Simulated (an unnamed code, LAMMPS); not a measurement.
# Gap against volume in glassy 74SiO2-21Na2O-5TiO2 (mol %) (117 atoms)

Density of this cell: 2.37 g/cm³. The cell holds 117 atoms: 29 Si, 16 Na, 2 Ti and 70 O. Its edges and angles: a = 12.309 Å, b = 11.542 Å, c = 11.824 Å, α = 90.5°, β = 89.1°, γ = 90.2°. The starting structure: 117 atoms (29 Si, 16 Na, 2 Ti, 70 O) placed at random at 2.42 g/cm³, melted at 4000 K for 10 ps at fixed volume with the Morse and Coulomb pair potential with partial charges (Pedone, Malavasi, Menziani, Cormack and Segre, J. Phys. Chem. B 110, 11780 (2006)). Quenched from 4000 K to 300 K at 8 K/ps and fixed volume, held 10 ps at zero pressure, then minimised at fixed cell.

Calculated with the unnamed code: Kohn-Sham DFT, revPBE, PAW (set soft_2), plane waves; cutoff 420 eV, Γ point, gaussian smearing of 0.05 eV. The relaxed cell was scaled evenly and the atoms were relaxed at each volume. The gap is that between the highest filled and the lowest empty Kohn-Sham level on the run's k-points.

```
volume (Å³/atom)  gap (eV)
          12.920               1.896
          13.494               1.765
          13.925               1.650
          14.355               1.565
          14.786                   ?
          15.217               1.432
```

Task: Fit a straight line in ln V to the rows given and interpolate to the withheld row.

**Working.**

A volume deformation potential makes the spacing linear in u = ln(V/V0), with V0 = 14.355 Å³ the relaxed volume; v is the spacing.

| u = ln(V/V0) | v (eV) |
| --- | --- |
| -0.105360 | 1.8963 |
| -0.0618756 | 1.7653 |
| -0.0304592 | 1.6502 |
| 0 | 1.5645 |
| 0.0582697 | 1.4321 |

With n = 5: mean u = -0.0278850, mean v = 1.66168, Σ(u − ū)² = 0.015365, Σ(u − ū)(v − v̄) = -0.044159. Slope b = -0.044159 / 0.015365 = -2.8741; intercept a = v̄ − b ū = 1.5815.

At the withheld volume u = 0.02956, and v = a + b u.

Prediction at 14.786: 1.497 eV. The run gave 1.492 eV, so the fit is high by 0.0047 eV (0.31 % of the value).

The slope, -2.87 eV, says that the spacing narrows on expansion. Among the rows given, the largest miss of the fit is at 13.925, by 0.019 eV (4.1 % of the range of the table).

Limits: The table spans 16 % in volume, wide for a linear law. Semilocal functionals tend to put gaps under measured ones. Only the Γ point is sampled. Atoms move by up to 1.1 Å in these relaxations, so the structure changes along the series. Defect or tail levels can set the spacing of a disordered cell.

Wall times in the study that this comes from, which may hold more runs than are used here (unnamed code, revPBE, Na16Ti2Si29O70, 117 atoms, k-mesh 1×1×1, cutoff 420 eV), all on 4 threads of Intel Xeon 6975P-C (Granite Rapids), shared host:

| run | runs | wall time |
| --- | --- | --- |
| SCF and DOS | 1 | 17 s |
| relaxation of atoms | 5 | 74 s to 2.5 min each |

[Logs are printed without paths, hosts, clocks, repeated set-up lines and the standing remarks that a program may print on its own settings, such as how far it seeks lower states.]

[Hosts, paths, dates, database ids (printed as entryN), source tags and the programs' standing remarks are cut or masked in the printed files.]
